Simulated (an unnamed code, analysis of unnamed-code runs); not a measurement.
# K2TiF6 (P-3m1): V_F, q = 0, part 2 of 2

One charge state (0) of a vacancy in K2TiF6 (P-3m1), run in a cell of 54 host atoms with 1 F taken out.

unnamed code; plane-wave PAW DFT, r2SCAN; relaxation and single points of a defect supercell.

So far: Starting point; Relaxation, r2SCAN.

## 2. Relaxation, r2SCAN (continued)

Level of this step: plane-wave PAW DFT, r2SCAN; relaxation of all atoms of a defect supercell; PAW set soft_1 (unnamed code).

Step by step:

```
step  energy less that of the first step (eV)  largest force component (eV/Å)
   1                                   0.0000                          1.9454
   2                                  -0.7806                          0.9862
   3                                  -1.0067                          0.5128
   4                                  -1.1297                          0.2512
   5                                  -1.1582                          0.0968
   6                                  -1.1603                          0.2242
   7                                  -1.1604                          0.2836
   8                                  -1.1688                          0.0349
   9                                  -1.1688                          0.0349
  10                                  -1.1697                          0.0181
  11                                  -1.1699                          0.0076
  12                                  -1.1700                          0.0073
```

The atoms that moved most (Å, from the sites as typed, ahead of the random displacement, the mean shift of all atoms taken out):

```csv
atom,dx,dy,dz,length
F49,-0.301,0.573,-0.792,1.023
F16,0.137,-0.164,0.159,0.267
F53,0.103,0.033,0.166,0.198
Ti35,0.184,-0.036,0.057,0.196
F47,0.038,0.122,-0.117,0.173
F20,-0.130,-0.038,0.090,0.163
F43,-0.130,0.041,-0.059,0.149
K2,-0.054,-0.119,-0.049,0.140
```

The largest force component ends at 0.0073 eV/Å, within the tolerance of 0.01 eV/Å. The energy fell by 1.17 eV, counted from the randomly displaced start.

The atoms nearest to the centre after the run:

| atom | distance (Å) |
| --- | --- |
| F49 | 1.654 |
| Ti35 | 2.054 |
| F47 | 2.567 |
| F12 | 2.689 |
| F20 | 2.816 |
| F17 | 2.906 |
| F22 | 2.907 |
| K6 | 2.912 |
| F16 | 2.914 |
| F11 | 2.922 |
| K1 | 2.957 |

## 3. Single point

This run also reports how far each state near the gap is spread, and the spin density at the nuclei.

File q0_M1.point/input.yaml:

```yaml
crystal:
  checkpoint: "../q0_M1.relax_smeared.run"
  host: checkpoint
basis:
  ecutwfc: 500
  xc_grid: 2
hamiltonian:
  xc: r2scan
  pseudopotentials: { kind: paw, paw: { folder: soft_1 } }
kpoints:
  mp_grid: { grid: [1, 1, 1] }
magnetization:
  spin_polarized: true
  initial_magnetization: 1
  spin_locking: { lock_magnetization: hard }
scf:
  occupations: { method: fermi_dirac, width: 0.01 }
  max_iter: 60
output:
  forces: true
  eigenvalues: true
  charged_corrections:
    epsilon: [2.35, 2.35, 2.3]
    static_epsilon: [9.48, 9.48, 10.72]
    defect_position: [0.666667, 0.490974, 0.386707]
  eigenstates: { localisation: true }
  populations: true
  efg: {}
  band_densities: [{ bands: [v1, v1] }, { bands: [c1, c1] }]
  write_density: true
  write_potential: true
  volumetric_format: npy
checkpoint:
  read: "../q0_M1.relax_smeared.run"
  write: "../q0_M1.point.run"
  compress: false
  write_wavefunctions: false
  write_every: 100000
```

On the command line:

```
> dft run input.yaml --threads 4 --pin off --max-ram 11304MiB --backend cpu --events-out ev --progress --plain --runs-dir out
```

Numbers of over 12 decimals in the logs are rounded to 6 here.

Output:

```text
[...]
crystal.checkpoint: the structure is that of <dir>, a `relax` run, at its step 12: its result, under r2scan at a charge of 0 e; 53 atoms read, 0 with a starting moment; crystal.structure_sha256 for this input is
[...]
Crystal: 53 atoms, lattice volume = 777.746 Å³
Basis set: ecut = 500 eV, 19761 PW (Γ), exchange–correlation on 150×150×144 points (8 copies of the dense FFT grid, shifted against one another)
Bands: 266, of which v1, the nominal top of the filled ones, is band 213 counted from 1 (212 counted from 0)
Symmetry: 1 space group operations
[...]
k-points: 1
[...]
Stability of the state it starts from, as read at its close in the collinear treatment: not read, because the mixer in use, unlike msr1, does not test its closes by its own steps (another_mixer); its run was given moments
Starting moments: Σ|m| = 1 μB on 53 of 53 sites; this step starts from the density that it was given
[...]
SCF iter   1: F=—  HF=-61961.398334 eV  |F-HF|=—  |Δ(HF+E_count)|=         —  Δρ=2.57e-7 (↑2.57e-7 ↓3.54e-8)  dr2=1.08e-9  dr2_τ=1.24e-11  dr2_m=9.97e-11  M=1.000 μB ∫|m|=1.112 μB  β_m=1.20  ethr=1.00e-12  ⟨swp⟩=3.0  Hψ=1327  notcnv=0
[...]
SCF iter   2: F=-61961.398334 eV  HF=-61961.398334 eV  |F-HF|=4.87e-9  |Δ(HF+E_count)|=  6.55e-11  Δρ=6.90e-7 (↑6.90e-7 ↓9.00e-8)  dr2=6.00e-9  dr2_τ=1.00e-10  dr2_m=1.01e-9  M=1.000 μB ∫|m|=1.112 μB  ethr=1.00e-12  ⟨swp⟩=5.0  Hψ=1901  notcnv=0
SCF 1 converged in 2 iterations: F = -61961.398334 eV  dr2 = 6.00e-9
[...]
this state was not tested for a lower state beside it, because the mixer in use, unlike msr1, does not test its closes by its own steps (another_mixer; see scf.mixing.algorithm and scf.lower_state_search)
SCF converged after 2 iterations
Magnetization: 1.0000 μB (213.0000 up, 212.0000 down)
Absolute magnetization: 1.1054 μB (∫|ρ↑−ρ↓|, with the PAW one-centre terms)
[...]
Per-site moments (μB) at R_I (Å): [(5.719029268868028e-5, 1.124899), (-2.137429226975271e-5, 1.077974), (0.000106713, 1.126082), [... 50 left out ...]
Free energy (F): -61961.398334 eV
[...]
Internal energy: -61961.391181 eV  (E = F + TS)
E sigma→0 (E₀):  -61961.394758 eV
Entropy (-TS):   -0.007152 eV (-0.135 meV/atom)
Fermi energy:    6.518240 (↑ 6.518240, ↓ 3.920386) eV
[...]
--- Forces (eV/Å), atoms counted from 1 ---
  atom   1  K      0.00046268     0.00006887     0.00049324
  atom   2  K     -0.00050439    -0.00047568    -0.00018592
  [... 3 atoms left out ...]
  atom   6  K     -0.00037427    -0.00035719     0.00022829
  [... 4 atoms left out ...]
  atom  11  F     -0.00059009     0.00001006     0.00011896
  atom  12  F      0.00214913     0.00024573    -0.00076285
  [... 3 atoms left out ...]
  atom  16  F     -0.00019930     0.00153599     0.00065640
  atom  17  F      0.00005897     0.00034232    -0.00049628
  [... 2 atoms left out ...]
  atom  20  F     -0.00084048    -0.00001774     0.00017213
  [... 1 atom left out ...]
  atom  22  F     -0.00050533     0.00029826    -0.00062330
  [... 12 atoms left out ...]
  atom  35  Ti    -0.00729895     0.00034004    -0.00066037
  [... 11 atoms left out ...]
  atom  47  F      0.00016602    -0.00355535    -0.00065441
  [... 1 atom left out ...]
  atom  49  F      0.00399779     0.00144150    -0.00052431
  [... 4 atoms left out ...]
  max |Σ_I F_I| component: 2.80e-3 eV/Å
--- PAW observables at the nuclei: V_zz in 10²¹ V/m², potentials from the cell's mean, atoms counted from 1 ---
  [... 10 lines on atoms farther from the defect left out ...]
  atom   6  K  V_zz =    +0.868692   η = 0.5157   by run symmetry: allowed
            electrostatic potential = -2064.328948 V   contact ρ = 35041.229295 e/Å³   contact ρ_s (e/Å³): all electrons +0.000035, valence +0.000057
  [... 8 lines on atoms farther from the defect left out ...]
  atom  11  F  V_zz =    +4.493184   η = 0.2604   by run symmetry: allowed
[...]
atom  12  F  V_zz =    +4.651563   η = 0.7692   by run symmetry: allowed
[...]
atom  16  F  V_zz =    +3.718853   η = 0.4259   by run symmetry: allowed
[...]
atom  17  F  V_zz =    +4.690285   η = 0.2537   by run symmetry: allowed
[...]
atom  20  F  V_zz =    +4.441908   η = 0.2493   by run symmetry: allowed
[...]
atom  22  F  V_zz =    +4.261508   η = 0.2595   by run symmetry: allowed
[...]
atom  35  Ti V_zz =    -6.401808   η = 0.3491   by run symmetry: allowed
[...]
atom  47  F  V_zz =    +3.552059   η = 0.5621   by run symmetry: allowed
[...]
atom  49  F  V_zz =    -3.789968   η = 0.8450   by run symmetry: allowed
[...]
--- Band table (eV) ---
[...]
--- Löwdin populations: 53 sites ---
  site symbol       q [e]    m [muB]
     0      K      8.1473     0.0007
     1      K      8.1477     0.0000
  [... 3 atoms left out ...]
     5      K      8.1441     0.0002
  [... 4 atoms left out ...]
    10      F      7.5441    -0.0003
    11      F      7.5454    -0.0016
  [... 3 atoms left out ...]
    15      F      7.6065     0.0110
    16      F      7.5554     0.0002
  [... 2 atoms left out ...]
    19      F      7.5535    -0.0010
  [... 1 atom left out ...]
    21      F      7.5620     0.0008
  [... 12 atoms left out ...]
    34     Ti     10.3957     0.6587
  [... 11 atoms left out ...]
    46      F      7.6051     0.0110
  [... 1 atom left out ...]
    48      F      7.5473    -0.0128
  [... 4 atoms left out ...]
  spilling = 0.002770 (of n_electrons = 425.000000)
--- Band densities, each state counted as filled ---
  window                                       electrons  max residual (eV)  cut levels
  bands: [v1, v1]                    1.000000 + 1.000000             9.9e-6           0
  bands: [c1, c1]                    1.000000 + 1.000000             1.1e-5           0
```

Wall time 24 s (4 threads of Arm Neoverse V1, shared host); peak memory 1.9 GiB.

From eigenstates.tsv, first k-point; energies on the run's zero. The participation number counts the atoms that a state is spread over, of 53; bands count from 0.

| spin | band | energy (eV) | occupation | participation | largest share on | share |
| --- | --- | --- | --- | --- | --- | --- |
| down | 206 | 1.011 | 1.00 | 21.5 | F24 | 0.08 |
| down | 207 | 1.018 | 1.00 | 14.3 | F47 | 0.18 |
| down | 208 | 1.028 | 1.00 | 24.2 | F22 | 0.07 |
| down | 209 | 1.033 | 1.00 | 23.8 | F51 | 0.07 |
| down | 210 | 1.080 | 1.00 | 7.3 | F16 | 0.30 |
| down | 211 | 1.169 | 1.00 | 6.5 | F47 | 0.28 |
| down | 212 | 6.677 | 0.00 | 4.8 | Ti33 | 0.38 |
| down | 213 | 6.689 | 0.00 | 5.7 | Ti33 | 0.30 |
| down | 214 | 6.696 | 0.00 | 3.5 | Ti8 | 0.47 |
| down | 215 | 6.702 | 0.00 | 4.9 | Ti33 | 0.32 |
| down | 216 | 6.707 | 0.00 | 4.9 | Ti34 | 0.33 |
| up | 207 | 1.010 | 1.00 | 26.1 | F24 | 0.07 |
| up | 208 | 1.026 | 1.00 | 23.4 | F14 | 0.07 |
| up | 209 | 1.032 | 1.00 | 20.9 | F48 | 0.10 |
| up | 210 | 1.057 | 1.00 | 12.1 | F16 | 0.18 |
| up | 211 | 1.164 | 1.00 | 6.7 | F47 | 0.27 |
| up | 212 | 6.497 | 0.89 | 2.6 | Ti35 | 0.60 |
| up | 213 | 6.540 | 0.10 | 7.0 | Ti8 | 0.21 |
| up | 214 | 6.569 | 0.01 | 3.7 | Ti33 | 0.44 |
| up | 215 | 6.597 | 0.00 | 5.1 | Ti8 | 0.37 |
| up | 216 | 6.634 | 0.00 | 5.4 | Ti7 | 0.36 |
| up | 217 | 6.646 | 0.00 | 5.5 | Ti33 | 0.33 |

Löwdin populations of the atoms near the centre, and their excess over far atoms of the same element, which can also hold differences between inequivalent host sites (the log counts sites from 0):

```
atom  distance from the centre (Å)  electrons  excess
 F49                          1.65      7.547   0.001
Ti35                          2.05     10.396   0.115
 F47                          2.57      7.605   0.059
 F12                          2.69      7.545  -0.001
 F20                          2.82      7.554   0.007
 F17                          2.91      7.555   0.009
 F22                          2.91      7.562   0.016
  K6                          2.91      8.144  -0.003
```

The largest moments in the atoms' spheres: Ti35 0.47, Ti9 0.09, Ti8 0.04, Ti7 0.04, Ti33 0.04, Ti34 0.03 μB.

Isotropic hyperfine couplings from the contact spin densities (Fermi contact term with core polarisation, no dipolar part), the largest:

```csv
atom,isotope,distance from the centre (Å),contact spin density (e/Å³),A (MHz)
Ti35,47Ti,2.05,-0.635,23.7
F16,19F,2.91,0.0280,17.5
F47,19F,2.57,0.0271,16.9
F49,19F,1.65,-0.0167,-10.4
F53,19F,3.90,0.0102,6.4
Ti9,47Ti,3.85,-0.148,5.5
Ti8,47Ti,5.70,-0.0692,2.6
Ti7,47Ti,5.67,-0.0667,2.5
Ti33,47Ti,4.52,-0.0614,2.3
F22,19F,2.91,0.00304,1.9
```

Spin density in the bc plane at fractional x = 0.667, through the centre, with atoms of K and Ti and F within 0.45 Å of it.

Ten even steps from '_' (-0.01 e/Å³) to '@' (0.48 e/Å³), each cell a mean:
```
__________________::..__________________________________
__________________::..__________________________________
________________________________________________________
________________________________________________________
________________________________________________________
________________________________________________________
________________________________________________________
________________________________________________________
__________________..____________________________________
________________::==..__________________________________
______________..++%%::__________________________________
______________--@@@@::__________________________________
______________..@@@@..__________________________________
______________..****..__________________________________
________________....____________________________________
________________________________________________________
________________________________________________________
________________________________________________________
________________________________________________________
________________________________________________________
________________________________________________________
__________________..____________________________________
__________________::..__________________________________
________________..::..__________________________________
```
Columns run along b (9.9 Å), rows up along c (9.2 Å). Atoms in or near the plane, at fractional coordinates: K at (0.99, 0.35), K at (0.67, 0.14), Ti at (0.34, 0.00), F at (0.17, 0.11), K at (0.00, 0.86), K at (0.68, 0.66), Ti at (0.32, 0.51), F at (0.49, 0.89), F at (0.17, 0.63).

Valence density in the bc plane at fractional x = 0.667, through the centre, with atoms of K and Ti and F within 0.45 Å of it. It is the smooth field of the valence electrons, not physical close to the nuclei.

Ten steps, logarithmic in the rise over the least value, from '0' (0 e/Å³) to '9' (11 e/Å³), each cell a mean:
```
3210111479864443100000000012
6531001246545886310000000246
7752001112236997410000001367
7752000110125786310000001367
7641000000012443111100000256
4321110000000111123431000124
1112442100000001256653100001
0025775210000001367775200000
0137997321100001367764200000
0036886445321111246653100000
0013554688632211123321000000
0001124799842210000100000000
2110013689742110000000000012
5421001356411000000000000245
7641001122100000000000001367
7742000110000000000000001467
7641000000000000000000001357
5420000000000000012210000134
1111221000000000245542000011
0013554210011001367764100000
0025897411111101467775200000
0026997434421101357764100000
0024675468752100134542000000
0012333589973211011110000000
```
Columns run along b (9.9 Å), rows up along c (9.2 Å). Atoms in or near the plane, at fractional coordinates: K at (0.99, 0.35), K at (0.67, 0.14), Ti at (0.34, 0.00), F at (0.17, 0.11), K at (0.00, 0.86), K at (0.68, 0.66), Ti at (0.32, 0.51), F at (0.49, 0.89), F at (0.17, 0.63).

Electrostatic potential energy in the bc plane at fractional x = 0.667, through the centre, with atoms of K and Ti and F within 0.45 Å of it. With pseudopotentials it is smooth inside the atoms' cores, unlike the true potential.

Values in eV, 13 rows by 16 columns, each cell a mean:
```
 -9   3   8   4 -18 -34 -22 -11 -10   8   9   9   9   9   6  -6
-38 -11   7   8   4   0   2 -26 -32   5  10  10  10   8  -1 -32
-25  -3   8  10  10   9  10   5   3   8   6   6   8   8   2 -19
  5   7   2   5  10   9  10  10   8  -1 -23 -21   1   8   8   6
 10   4 -32 -25   3   3   6   9   8  -7 -36 -35  -4   8  10  10
 10   8 -10 -12 -23 -29  -9   7   8   4  -8  -7   5   9  10  10
  5   7   7  -5 -34 -38 -18   5   9   9   8   8   9   9   8   6
-22  -1   7   4  -9 -14  -2   7   9   9  10  10  10   8   2 -20
-37  -8   7   9   8   7   7   8   9   9   9   9   9   8  -4 -35
-10   4   9  10  10  10  10   9   8   6   1   2   7   8   4  -8
  8   9  -2  -1   9   8   9   9   7  -4 -31 -29  -2   8   9   8
 10   6 -30 -30  -4 -11  -3   6   7  -6 -33 -31  -3   8  10  10
  8   9  -1  -5 -24 -39 -29   1   8   6  -1  -1   6   9   9   8
```
Columns run along b (9.9 Å; values clipped at the 3rd and 97th percentile), rows up along c (9.2 Å). Atoms in or near the plane, at fractional coordinates: K at (0.99, 0.35), K at (0.67, 0.14), Ti at (0.34, 0.00), F at (0.17, 0.11), K at (0.00, 0.86), K at (0.68, 0.66), Ti at (0.32, 0.51), F at (0.49, 0.89), F at (0.17, 0.63).

## 4. Outcome

| Property | Result |
| --- | --- |
| charge | 0 |
| total moment | 1.00 μB, locked in the input |
| energy gained in the first finished relaxation of this state as set up | 1.17 eV, from the randomly displaced start |
| largest displacement from the ideal sites | 1.02 Å |
| atoms nearest to the centre | F 1.65, Ti 2.05, F 2.57, F 2.69, F 2.82, F 2.91, F 2.91, K 2.91, F 2.91, F 2.92, K 2.96 Å |
| states at the filling edge | filled in part |
| largest moment in an atom's sphere | 0.47 μB on Ti35 |

**Reading.** At charge 0 the cell relaxes by 1.17 eV from its start (a figure that depends in part on that start) in its first finished relaxation; after the last one (r2SCAN) atoms stand up to 1.02 Å from the ideal sites. The energy fell by 1.170 eV from the randomly displaced start; against the sites as typed, F49 ends farthest off, by 1.02 Å, once the mean shift is taken out. Under r2SCAN at the zone centre alone, some levels at the filling edge are filled in part, under a smearing of 0.01 eV. Keep in mind: sampling at the zone centre alone can move energies of charged and open-shell states by tenths of an eV or more in cells of this size; r2SCAN makes the gap too small and tends to spread out bound carriers.

[Logs are printed without paths, hosts, clocks, repeated set-up lines and the standing remarks that a program may print on its own settings, such as how far it seeks lower states.]

[Hosts, paths, dates, database ids (printed as entryN), source tags and the programs' standing remarks are cut or masked in the printed files.]

[A defect's name tells the site on which it was built; relaxed atoms can leave that site.]

[For some hosts the program warned that the k-mesh of the response run may be too coarse for force constants and the static dielectric constant; such warnings are not shown here.]
